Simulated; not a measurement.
# V_Ga (+1) in a 80-atom cell of Ga2O3 (R-3c)

Aim: the structure, spin and electronic states of V_Ga in Ga2O3 (R-3c) with charge +1. The model is a cell of 80 host atoms with 1 Ga taken out.

Method: plane-wave PAW DFT, PBEsol and r2SCAN; relaxation and single points of a defect supercell at fixed charge in a uniform background.

## (1) The structure

The cell holds 79 atoms: 31 Ga and 48 O. Cell: a = 10.665 Å, b = 10.665 Å, c = 10.665 Å, α = 55.9°, β = 55.9°, γ = 55.9°. It derives from Ga2O3 (space group R-3c). Nearest the centre at fractional (0.572, 0.572, 0.572): O57 at 1.93 Å, O35 at 1.93 Å, O66 at 1.93 Å, O68 at 2.08 Å, O39 at 2.08 Å, O60 at 2.08 Å, Ga73 at 2.84 Å, Ga11 at 2.95 Å. The cell carries charge +1.

Coordinates:

```xyz
79
Lattice="5.0010 2.8873 8.9658 -5.0010 2.8873 8.9658 0.0000 -5.7747 8.9658" Properties=species:S:1:pos:R:3 pbc="T T T"
Ga    0.0000    0.0000   11.5084
Ga    0.0000    0.0000    8.6647
Ga    0.0000    0.0000    1.9403
Ga    0.0000    0.0000    4.7840
O     0.7571    1.5760    5.6036
O     0.9863   -1.4437    5.6036
O    -1.7434   -0.1323    5.6036
O    -0.7571   -1.5760    7.8451
O     1.7434    0.1323    7.8451
O    -0.9863    1.4437    7.8451
Ga    0.0000   -2.8873   15.9913
Ga    0.0000   -2.8873   13.1476
Ga    0.0000   -2.8873    6.4232
Ga    0.0000   -2.8873    9.2670
O     0.7571   -1.3114   10.0866
O     0.9863   -4.3310   10.0866
O    -1.7434   -3.0197   10.0866
O    -0.7571   -4.4633   12.3280
O     1.7434   -2.7550   12.3280
O    -0.9863   -1.4437   12.3280
Ga   -2.5005    1.4437   15.9913
Ga   -2.5005    1.4437   13.1476
Ga   -2.5005    1.4437    6.4232
Ga   -2.5005    1.4437    9.2670
O    -1.7434    3.0197   10.0866
O    -1.5142    0.0000   10.0866
O    -4.2439    1.3114   10.0866
O    -3.2576   -0.1323   12.3280
O    -0.7571    1.5760   12.3280
O    -3.4868    2.8873   12.3280
Ga   -2.5005   -1.4437   20.4742
Ga   -2.5005   -1.4437   17.6305
Ga   -2.5005   -1.4437   10.9061
Ga   -2.5005   -1.4437   13.7499
O    -1.7434    0.1323   14.5695
O    -1.5142   -2.8873   14.5695
O    -4.2439   -1.5760   14.5695
O    -3.2576   -3.0197   16.8109
O    -0.7571   -1.3114   16.8109
O    -3.4868    0.0000   16.8109
Ga    2.5005    1.4437   15.9913
Ga    2.5005    1.4437   13.1476
Ga    2.5005    1.4437    6.4232
Ga    2.5005    1.4437    9.2670
O     3.2576    3.0197   10.0866
O     3.4868    0.0000   10.0866
O     0.7571    1.3114   10.0866
O     1.7434   -0.1323   12.3280
O     4.2439    1.5760   12.3280
O     1.5142    2.8873   12.3280
Ga    2.5005   -1.4437   20.4742
Ga    2.5005   -1.4437   17.6305
Ga    2.5005   -1.4437   10.9061
Ga    2.5005   -1.4437   13.7499
O     3.2576    0.1323   14.5695
O     3.4868   -2.8873   14.5695
O     0.7571   -1.5760   14.5695
O     1.7434   -3.0197   16.8109
O     4.2439   -1.3114   16.8109
O     1.5142    0.0000   16.8109
Ga    0.0000    2.8873   20.4742
Ga    0.0000    2.8873   17.6305
Ga    0.0000    2.8873   10.9061
Ga    0.0000    2.8873   13.7499
O     0.7571    4.4633   14.5695
O     0.9863    1.4437   14.5695
O    -1.7434    2.7550   14.5695
O    -0.7571    1.3114   16.8109
O     1.7434    3.0197   16.8109
O    -0.9863    4.3310   16.8109
Ga    0.0000    0.0000   24.9572
Ga    0.0000    0.0000   22.1134
Ga    0.0000    0.0000   18.2328
O     0.7571    1.5760   19.0524
O     0.9863   -1.4437   19.0524
O    -1.7434   -0.1323   19.0524
O    -0.7571   -1.5760   21.2938
O     1.7434    0.1323   21.2938
O    -0.9863    1.4437   21.2938
```

Screening for the image-charge correction: ε∞ = (4.48, 4.48, 4.34), ε0 = (13.08, 13.08, 18.82), from a response run on this crystal (DFPT, PBEsol) at that run's own cell.

The cell's shortest repeat is 10.0 Å.

Spin is on, and the cell's moment is fixed at 2 μB.

## (2) Relaxation, PBEsol

Random displacements of about 0.05 Å break the site symmetry at the start, so that the relaxation can reach a distorted minimum if there is one. Forces are taken at one point at (¼, ¼, ¼). The cell holds 1 electron fewer than the neutral one, with a uniform background that keeps it neutral on the whole. The moment is locked at 2 μB to get this spin state; other moments, where tried, are runs of their own.

qp1_M2.relax/input.yaml

```yaml
crystal:
  lattice:
    - [2.50051634, 1.4436738, 4.48291352]
    - [-2.50051634, 1.4436738, 4.48291352]
    - [0.0, -2.88734754, 4.48291354]
  atoms:
    - { symbol: Ga, position: [0.85572467, 0.85572467, 0.85572467] }
    - { symbol: Ga, position: [0.64427533, 0.64427533, 0.64427533] }
    - { symbol: Ga, position: [0.14427533, 0.14427533, 0.14427533] }
    - { symbol: Ga, position: [0.35572467, 0.35572467, 0.35572467] }
    - { symbol: O, position: [0.75, 0.4472156, 0.0527844] }
    - { symbol: O, position: [0.4472156, 0.0527844, 0.75] }
    - { symbol: O, position: [0.0527844, 0.75, 0.4472156] }
    - { symbol: O, position: [0.25, 0.5527844, 0.9472156] }
    - { symbol: O, position: [0.9472156, 0.25, 0.5527844] }
    - { symbol: O, position: [0.5527844, 0.9472156, 0.25] }
  supercell: [2, 2, 2]
  defects: [{ vacancy: 72 }]
total_charge: 1
basis:
  ecutwfc: 420
  xc_grid: 2
hamiltonian:
  xc: pbesol
  pseudopotentials: { kind: paw, paw: { folder: soft_1 }, xc_functional: pbe }
kpoints:
  mp_grid: { grid: [1, 1, 1], shift: [0.25, 0.25, 0.25] }
magnetization:
  spin_polarized: true
  initial_magnetization: 2
  spin_locking: { lock_magnetization: hard }
scf:
  occupations: { method: fixed }
  max_iter: 60
output:
  forces: true
  charged_corrections:
    epsilon: [4.48, 4.48, 4.34]
    static_epsilon: [13.08, 13.08, 18.82]
relax:
  f_tol: 0.02
  max_steps: 80
  random_displacement: { amplitude: 0.05, seed: 4990 }
checkpoint:
  write: "../qp1_M2.relax.run"
  compress: false
  write_wavefunctions: true
  write_every: 100000
```

Launch:

```console
dft run input.yaml --threads 8 --pin off --max-ram 15073MiB --backend cpu --events-out ev --progress --plain --runs-dir out
```

Numbers of over 12 decimals in the logs are rounded to 6 here.

Output:

```text
[... repeated set-up lines and file paths are left out, and long positions are rounded to six places ...]
Engine: dft, aarch64-unknown-linux-gnu
Pseudopotentials: kind: paw
Pseudopotential: Ga, paw, valence charge 13, recommended cutoff 420 eV (normal), soft_1/Ga.paw
Pseudopotential: O, paw, valence charge 6, recommended cutoff 420 eV (normal), soft_1/O.paw
Functional definition: PBEsol
  exchange = pbesol_x
  correlation = pbesol_c
Crystal: 79 atoms, lattice volume = 776.784 Å³
Basis set: ecut = 420 eV, 15215 PW (Γ), exchange–correlation on 144×144×144 points (8 copies of the dense FFT grid, shifted against one another)
Bands: 425, of which v1, the nominal top of the filled ones, is band 345 counted from 1 (344 counted from 0)
Symmetry: 1 space group operations
k-points: 1
Non-local potential: Ga, projectors of the file, l = 0: 2, l = 1: 2, l = 2: 3, l = 3: 1
Non-local potential: O, projectors of the file, l = 0: 2, l = 1: 2, l = 2: 1
PAW form: soft (Blöchl's): semilocal exchange-correlation on the pseudo side does not see the compensation charge
PAW frozen core: Ga, regenerated for the run's functional, and the local potential with it (the file was generated under x = pbe(κ = 0.804, μ = 0.219515), c = pbe(β = 0.066725))
PAW frozen core: O, regenerated for the run's functional, and the local potential with it (the file was generated under x = pbe(κ = 0.804, μ = 0.219515), c = pbe(β = 0.066725))
PAW one-centre angular grid: Ga, 590 points (default); XC on 64 Gauss nodes
PAW one-centre angular grid: O, 110 points (default); XC on 64 Gauss nodes
Initial density: superposition of atomic densities (chi_scale 0.1, normalization cell, long waves kept (reshape's long-wave potential 0.43 eV rms))
Starting moments: Σ|m| = 2 μB on 79 of 79 sites
Initial wavefunctions: pseudopotential atomic-orbital guess
Functional: x = pbesol(κ = 0.804, μ = 0.123457), c = pbesol(β = 0.046)
SCF iter   1: F=—  HF=-143009.578681 eV  |F-HF|=—  |Δ(HF+E_count)|=         —  Δρ=7.06e-2 (↑6.24e-2 ↓7.06e-2)  dr2=7.52e1  dr2_m=9.58e-1  M=2.000 μB ∫|m|=2.101 μB  β_m=0.30  ethr=3.10e-3  ⟨swp⟩=4.0  Hψ=2334  notcnv=0  defer=150
preconditioner: auto → Resta (q_TF=auto, 2.675 Å⁻¹)  ε∞=4.4  [insulator: Δε(μ)=0.100 eV  Ē_g=18.847 eV  n_scr=264 (ndim 8)  ℏωp=35.0 eV  f_vac=0.003  ε∞_Penn≈4.4]
spin=Collinear: Resta preconditioning applied to the charge; magnetization (m = ρ↑ − ρ↓) channel mixes plain (no charge-response kernel on spin).
SCF iter   2: F=—  HF=-142999.018618 eV  |F-HF|=—  |Δ(HF+E_count)|=    1.06e1  Δρ=5.20e-2 (↑4.55e-2 ↓5.20e-2)  dr2=4.98e1  dr2_m=5.75e-1  M=2.000 μB ∫|m|=2.095 μB  β_m=0.43  ethr=3.10e-3  ⟨swp⟩=3.0  Hψ=1607  notcnv=0  defer=155
SCF iter   3: F=—  HF=-142994.936281 eV  |F-HF|=—  |Δ(HF+E_count)|=    4.08e0  Δρ=4.20e-2 (↑3.39e-2 ↓4.20e-2)  dr2=4.20e1  dr2_m=5.04e-1  M=2.000 μB ∫|m|=2.167 μB  β_m=0.44  ethr=3.10e-3  ⟨swp⟩=3.0  Hψ=1622  notcnv=0  defer=155
SCF iter   4: F=—  HF=-142990.857425 eV  |F-HF|=—  |Δ(HF+E_count)|=    4.08e0  Δρ=3.18e-2 (↑2.61e-2 ↓3.18e-2)  dr2=2.89e1  dr2_m=6.21e-1  M=2.000 μB ∫|m|=2.210 μB  β_m=0.40  ethr=3.10e-3  ⟨swp⟩=2.0  Hψ=1349  notcnv=0  defer=155
SCF iter   5: F=—  HF=-142988.413145 eV  |F-HF|=—  |Δ(HF+E_count)|=    2.44e0  Δρ=1.97e-2 (↑1.39e-2 ↓1.97e-2)  dr2=1.05e1  dr2_m=3.17e-1  M=2.000 μB ∫|m|=2.506 μB  β_m=0.44  ethr=3.10e-3  ⟨swp⟩=2.0  Hψ=930  notcnv=0  defer=155
SCF iter   6: F=—  HF=-142988.018496 eV  |F-HF|=—  |Δ(HF+E_count)|=   3.95e-1  Δρ=2.39e-2 (↑1.30e-2 ↓2.39e-2)  dr2=1.20e1  dr2_m=5.35e-1  M=2.000 μB ∫|m|=2.227 μB  β_m=0.35  ethr=1.53e-3  ⟨swp⟩=2.0  Hψ=1303  notcnv=0  defer=155
SCF iter   7: F=—  HF=-142987.437645 eV  |F-HF|=—  |Δ(HF+E_count)|=   5.81e-1  Δρ=1.09e-2 (↑1.06e-2 ↓1.09e-2)  dr2=3.10e0  dr2_m=2.67e-1  M=2.000 μB ∫|m|=3.002 μB  β_m=0.35  ethr=1.53e-3  ⟨swp⟩=2.0  Hψ=1113  notcnv=0  defer=155
SCF iter   8: F=—  HF=-142987.411587 eV  |F-HF|=—  |Δ(HF+E_count)|=   2.61e-2  Δρ=9.75e-3 (↑7.07e-3 ↓9.75e-3)  dr2=1.73e0  dr2_m=1.83e-1  M=2.000 μB ∫|m|=2.641 μB  β_m=0.34  ethr=4.49e-4  ⟨swp⟩=2.0  Hψ=707  notcnv=0  defer=155
SCF iter   9: F=—  HF=-142987.442045 eV  |F-HF|=—  |Δ(HF+E_count)|=   3.05e-2  Δρ=9.48e-3 (↑5.58e-3 ↓9.48e-3)  dr2=5.95e-1  dr2_m=2.98e-1  M=2.000 μB ∫|m|=3.369 μB  β_m=0.50  ethr=2.51e-4  ⟨swp⟩=2.0  Hψ=708  notcnv=0  defer=155
SCF iter  10: F=—  HF=-142987.605028 eV  |F-HF|=—  |Δ(HF+E_count)|=   1.63e-1  Δρ=1.48e-2 (↑6.47e-3 ↓1.48e-2)  dr2=2.41e0  dr2_m=5.18e-1  M=2.000 μB ∫|m|=3.521 μB  β_m=0.31  ethr=8.62e-5  ⟨swp⟩=2.0  Hψ=1415  notcnv=0  defer=156  recentre
SCF iter  11: F=—  HF=-142987.601768 eV  |F-HF|=—  |Δ(HF+E_count)|=   3.26e-3  Δρ=9.80e-3 (↑4.31e-3 ↓9.80e-3)  dr2=9.99e-1  dr2_m=2.04e-1  M=2.000 μB ∫|m|=3.511 μB  β_m=0.26  ethr=8.62e-5  ⟨swp⟩=2.0  Hψ=1314  notcnv=0  defer=156
SCF iter  12: F=—  HF=-142987.632954 eV  |F-HF|=—  |Δ(HF+E_count)|=   3.12e-2  Δρ=7.09e-3 (↑1.49e-3 ↓7.09e-3)  dr2=4.54e-1  dr2_m=9.13e-2  M=2.000 μB ∫|m|=3.675 μB  β_m=0.33  ethr=8.62e-5  ⟨swp⟩=2.0  Hψ=1313  notcnv=0  defer=155
SCF iter  13: F=—  HF=-142987.631969 eV  |F-HF|=—  |Δ(HF+E_count)|=   9.86e-4  Δρ=5.14e-3 (↑2.73e-3 ↓5.14e-3)  dr2=1.98e-1  dr2_m=7.32e-2  M=2.000 μB ∫|m|=3.720 μB  β_m=0.37  ethr=6.59e-5  ⟨swp⟩=2.0  Hψ=815  notcnv=0  defer=156
SCF iter  14: F=—  HF=-142987.634749 eV  |F-HF|=—  |Δ(HF+E_count)|=   2.78e-3  Δρ=5.11e-3 (↑8.67e-4 ↓5.11e-3)  dr2=2.26e-1  dr2_m=4.87e-2  M=2.000 μB ∫|m|=3.772 μB  β_m=0.58  ethr=2.87e-5  ⟨swp⟩=2.0  Hψ=704  notcnv=0  defer=156
SCF iter  15: F=—  HF=-142987.641504 eV  |F-HF|=—  |Δ(HF+E_count)|=   6.76e-3  Δρ=3.83e-3 (↑3.12e-3 ↓3.83e-3)  dr2=1.33e-1  dr2_m=6.08e-2  M=2.000 μB ∫|m|=3.788 μB  β_m=0.79  ethr=2.87e-5  ⟨swp⟩=2.0  Hψ=706  notcnv=0  defer=156
SCF iter  16: F=—  HF=-142987.661276 eV  |F-HF|=—  |Δ(HF+E_count)|=   1.98e-2  Δρ=4.84e-3 (↑4.84e-3 ↓3.32e-3)  dr2=2.59e-1  dr2_m=7.49e-2  M=2.000 μB ∫|m|=3.836 μB  β_m=0.27  ethr=1.92e-5  ⟨swp⟩=2.5  Hψ=1305  notcnv=0  defer=156
SCF iter  17: F=—  HF=-142987.669039 eV  |F-HF|=—  |Δ(HF+E_count)|=   7.76e-3  Δρ=3.79e-3 (↑3.79e-3 ↓1.71e-3)  dr2=1.18e-1  dr2_m=3.67e-2  M=2.000 μB ∫|m|=3.891 μB  β_m=0.59  ethr=1.92e-5  ⟨swp⟩=2.0  Hψ=1324  notcnv=0  defer=156
SCF iter  18: F=—  HF=-142987.672581 eV  |F-HF|=—  |Δ(HF+E_count)|=   3.54e-3  Δρ=3.15e-3 (↑1.31e-3 ↓3.15e-3)  dr2=1.36e-1  dr2_m=1.61e-2  M=2.000 μB ∫|m|=3.927 μB  β_m=0.48  ethr=1.71e-5  ⟨swp⟩=3.0  Hψ=1462  notcnv=0  defer=156
SCF iter  19: F=—  HF=-142987.668968 eV  |F-HF|=—  |Δ(HF+E_count)|=   3.61e-3  Δρ=1.66e-3 (↑1.07e-3 ↓1.66e-3)  dr2=5.09e-2  dr2_m=5.56e-3  M=2.000 μB ∫|m|=3.912 μB  β_m=0.45  ethr=1.71e-5  ⟨swp⟩=2.0  Hψ=1181  notcnv=0  defer=156
[...]
SCF iter   3: F=—  HF=-142989.711743 eV  |F-HF|=—  |Δ(HF+E_count)|=   5.55e-3  Δρ=3.56e-3 (↑3.56e-3 ↓1.09e-3)  dr2=1.38e-1  dr2_m=2.19e-2  M=2.000 μB ∫|m|=3.949 μB  β_m=0.23  ethr=1.75e-5  ⟨swp⟩=2.0  Hψ=1069  notcnv=0  defer=156
SCF iter   4: F=—  HF=-142989.708344 eV  |F-HF|=—  |Δ(HF+E_count)|=   3.40e-3  Δρ=1.29e-3 (↑1.29e-3 ↓1.15e-3)  dr2=2.30e-2  dr2_m=4.73e-3  M=2.000 μB ∫|m|=3.943 μB  β_m=0.13  ethr=1.75e-5  ⟨swp⟩=2.0  Hψ=703  notcnv=0  defer=151
SCF iter   5: F=—  HF=-142989.707607 eV  |F-HF|=—  |Δ(HF+E_count)|=   7.37e-4  Δρ=5.90e-4 (↑5.49e-4 ↓5.90e-4)  dr2=2.87e-3  dr2_m=9.15e-4  M=2.000 μB ∫|m|=3.947 μB  β_m=0.24  ethr=3.33e-6  ⟨swp⟩=1.5  Hψ=701  notcnv=0  defer=150
SCF iter   6: F=—  HF=-142989.707846 eV  |F-HF|=—  |Δ(HF+E_count)|=   2.38e-4  Δρ=1.20e-4 (↑8.85e-5 ↓1.20e-4)  dr2=1.40e-4  dr2_m=3.93e-5  M=2.000 μB ∫|m|=3.947 μB  β_m=0.30  ethr=4.16e-7  ⟨swp⟩=2.0  Hψ=1339  notcnv=0  defer=155
SCF iter   7: F=—  HF=-142989.707945 eV  |F-HF|=—  |Δ(HF+E_count)|=   9.89e-5  Δρ=8.36e-5 (↑8.36e-5 ↓6.85e-5)  dr2=9.48e-5  dr2_m=1.91e-5  M=2.000 μB ∫|m|=3.947 μB  β_m=0.41  ethr=2.02e-8  ⟨swp⟩=2.0  Hψ=1344  notcnv=0  defer=150
SCF iter   8: F=—  HF=-142989.707147 eV  |F-HF|=—  |Δ(HF+E_count)|=   7.98e-4  Δρ=5.45e-5 (↑5.45e-5 ↓4.22e-5)  dr2=5.98e-5  dr2_m=6.93e-6  M=2.000 μB ∫|m|=3.947 μB  β_m=0.38  ethr=1.37e-8  ⟨swp⟩=2.0  Hψ=1110  notcnv=0  defer=150
SCF iter   9: F=—  HF=-142989.707143 eV  |F-HF|=—  |Δ(HF+E_count)|=   3.43e-6  Δρ=1.41e-5 (↑1.36e-5 ↓1.41e-5)  dr2=4.62e-6  dr2_m=5.16e-7  M=2.000 μB ∫|m|=3.948 μB  β_m=0.38  ethr=8.67e-9  ⟨swp⟩=2.0  Hψ=730  notcnv=0  defer=150
SCF iter  10: F=—  HF=-142989.707143 eV  |F-HF|=—  |Δ(HF+E_count)|=   5.45e-8  Δρ=6.28e-6 (↑5.25e-6 ↓6.28e-6)  dr2=8.73e-7  dr2_m=4.78e-8  M=2.000 μB ∫|m|=3.948 μB  β_m=0.47  ethr=6.70e-10  ⟨swp⟩=2.0  Hψ=1343  notcnv=0  defer=150
SCF iter  11: F=—  HF=-142989.707144 eV  |F-HF|=—  |Δ(HF+E_count)|=   4.71e-7  Δρ=5.19e-6 (↑3.34e-6 ↓5.19e-6)  dr2=5.19e-7  dr2_m=3.61e-8  M=2.000 μB ∫|m|=3.948 μB  β_m=0.49  ethr=1.26e-10  ⟨swp⟩=2.0  Hψ=1340  notcnv=0  defer=150
SCF iter  12: F=—  HF=-142989.707144 eV  |F-HF|=—  |Δ(HF+E_count)|=   1.77e-7  Δρ=6.00e-6 (↑6.00e-6 ↓5.23e-6)  dr2=7.93e-7  dr2_m=8.59e-8  M=2.000 μB ∫|m|=3.948 μB  β_m=0.38  ethr=7.52e-11  ⟨swp⟩=2.0  Hψ=1348  notcnv=0  defer=150
SCF iter  13: F=-142989.707144 eV  HF=-142989.707144 eV  |F-HF|=3.39e-8  |Δ(HF+E_count)|=   1.50e-8  Δρ=1.95e-6 (↑1.14e-6 ↓1.95e-6)  dr2=6.77e-8  dr2_m=4.84e-9  M=2.000 μB ∫|m|=3.948 μB  ethr=1.45e-11  ⟨swp⟩=2.0  Hψ=2243  notcnv=0
SCF 8 converged in 13 iterations: F = -142989.707144 eV  dr2 = 6.77e-8
relax step   8: F+E_penalty+E_count = -142989.70714379 eV  Δ(F+E_penalty+E_count) = -5.957e-4 eV  max|allowed force component| = 8.967e-3 eV/Å  Δτ_max = 0.0051 Å  (13 SCF iters, accepted)
NSCF: frozen V_eff on 1 k-points
the band table was solved once a step of the walk had ended and its energy, with any forces and stress, was formed, with the checks that follow a solve (3246 applications of the Hamiltonian). They found nothing against the state; [...]
SCF converged after 13 iterations
Stability checked in part: among states of this total moment the steps that led to this state did not find it unstable. No probe was made; neither looks for a lower state of another moment (fixed_total_moment; see scf.lower_state_search)
Magnetization: 2.0000 μB (346.0000 up, 344.0000 down)
Absolute magnetization: 3.9567 μB (∫|ρ↑−ρ↓|, with the PAW one-centre terms)
Spin contamination: 0.9775 ħ² per cell (⟨S²⟩ above its minimum at these occupations)
Per-site moments (μB) at R_I (Å): [(0.000108907, 0.795807), (-0.000115571, 0.795439), (9.140333235037752e-5, 0.790316), [... 76 left out ...]
Free energy (F): -142989.707144 eV
Harris-Foulkes:  -142989.707144 eV  (|F-HF|=3.39e-8)
Internal energy: -142989.707144 eV  (E = F + TS)
E sigma→0 (E₀):  -142989.707144 eV
Fermi energy:    8.529049 (↑ 8.529049, ↓ 8.475037) eV
--- Per-component energies (eV) ---
  E_band       = -303.360864
  E_kinetic    = 11562.120761
  E_local      = -52277.562624  (includes V_loc(G=0)·N_el)
  E_nonlocal   = -122.581923
  E_hartree    = 30910.328634
  E_xc         = -5288.877587
  E_vxc        = -6037.191206  (∫ρ·V_xc dr)
  E_paw        = -68366.527970  (= ΣΔE_a)
  E_vpaw       = -15248.832486  (= ΣTr[D̂ρ^β])
  E_aug_tail   = 0.031569  (compensation charges beyond the density's cutoff)
  E_ewald      = -59435.084176
  E_core_change = 28.446172  (= ΣΔE_core)
  E_smearing   = -0.000000  (= −TS)
  E_closure    = -0.000000  (closes the sum)
  E_deformation_potential = 18.148268  (in the stress; not in F)
  Σ components = -142989.707144   (vs F -142989.707144, Δ=0.00e0)
--- Forces (eV/Å), atoms counted from 1 ---
  atom   1  Ga     0.00366024     0.00124413     0.00896590
  atom   2  Ga    -0.00031061     0.00284323     0.00318999
  [... 8 atoms left out ...]
  atom  11  Ga    -0.00433364    -0.00128039    -0.00290666
  [... 9 atoms left out ...]
  atom  21  Ga    -0.00536692    -0.00528449    -0.00460613
  [... 13 atoms left out ...]
  atom  35  O      0.00184255    -0.00357649    -0.00037659
  [... 3 atoms left out ...]
  atom  39  O      0.00380087    -0.00017461     0.00221317
  [... 1 atom left out ...]
  atom  41  Ga    -0.00146545     0.00431970    -0.00886619
  [... 15 atoms left out ...]
  atom  57  O      0.00113549    -0.00037745    -0.00266021
  [... 2 atoms left out ...]
  atom  60  O     -0.00107190    -0.00148058     0.00534009
  [... 5 atoms left out ...]
  atom  66  O      0.00261742     0.00068477     0.00169417
  [... 1 atom left out ...]
  atom  68  O     -0.00048769     0.00180120     0.00064647
  [... 4 atoms left out ...]
  atom  73  Ga     0.00260606     0.00074367    -0.00460220
  [... 6 atoms left out ...]
  max |Σ_I F_I| component: 9.00e-5 eV/Å
--- Charged-cell corrections in eV (Makov–Payne, q = +1.000 e, ε = [13.080, 13.080, 18.820]) ---
  F (periodic)     = -142989.707144  (uncorrected; the corrections below are reported, never added to it)
  E_corr1          = +0.153049  (monopole, q²α_M/2ε̄L, of the cell on which ε is isotropic)
  F Makov-Payne    = -142989.554094  (F + E_corr1; no measured alignment; for a localised charge, not one spread in a band: unchecked)
  no potential alignment in this run, which stands beside a crystal: run the host's input off dft write-host-input, and read the two finished runs by dft place-levels (neither reads a slab, a wire or a sheet, whose cell leaves a vacuum)
--- Band table (eV) ---
  k-point 0 ↑: bands = ["-10.3094", "-9.8525", "-9.5930", "-9.5507", [... 417 left out ...] "20.3474", "20.3605", "20.4287", "20.4720"]
  k-point 0 ↓: bands = ["-10.2615", "-9.7917", "-9.4792", "-9.4744", [... 417 left out ...] "20.3715", "20.3872", "20.4481", "20.4844"]
--- Relaxed structure (8 steps of the walk, 6 accepted, 0 SCFs on fresh bases) ---
  F+E_penalty+E_count = -142989.70714379 eV   max|allowed force component| = 8.967e-3 eV/Å
  atoms:
    - { symbol: Ga, position: [0.427406, 0.427070, 0.427904] }
    - { symbol: Ga, position: [0.321236, 0.321739, 0.320566] }
    [... 8 atoms left out ...]
    - { symbol: Ga, position: [0.430567, 0.436108, 0.917305] }
    [... 9 atoms left out ...]
    - { symbol: Ga, position: [0.434343, 0.919729, 0.429672] }
    [... 13 atoms left out ...]
    - { symbol: O, position: [0.356870, 0.743045, 0.519650] }
    [... 3 atoms left out ...]
    - { symbol: O, position: [0.471636, 0.631801, 0.786627] }
    [... 1 atom left out ...]
    - { symbol: Ga, position: [0.921086, 0.428105, 0.432777] }
    [... 15 atoms left out ...]
    - { symbol: O, position: [0.522115, 0.360202, 0.739851] }
    [... 2 atoms left out ...]
    - { symbol: O, position: [0.791348, 0.469708, 0.629830] }
    [... 5 atoms left out ...]
    - { symbol: O, position: [0.741459, 0.519715, 0.359778] }
    [... 1 atom left out ...]
    - { symbol: O, position: [0.628987, 0.791816, 0.472263] }
    [... 4 atoms left out ...]
    - { symbol: Ga, position: [0.673009, 0.676665, 0.676300] }
    [... 6 atoms left out ...]
```

Run time: 4.7 min. Hardware: 8 threads of Arm Neoverse V1, shared host; peak memory 4 GiB; 36 min of CPU time.

(Part 1 of 2 ends here.)

[Logs are printed without paths, hosts, clocks, repeated set-up lines and the standing remarks that a program may print on its own settings, such as how far it seeks lower states.]

[Hosts, paths, dates, database ids (printed as entryN), source tags and the programs' standing remarks are cut or masked in the printed files.]

[A defect's name tells the site on which it was built; relaxed atoms can leave that site.]

[For some hosts the program warned that the k-mesh of the response run may be too coarse for force constants and the static dielectric constant; such warnings are not shown here.]
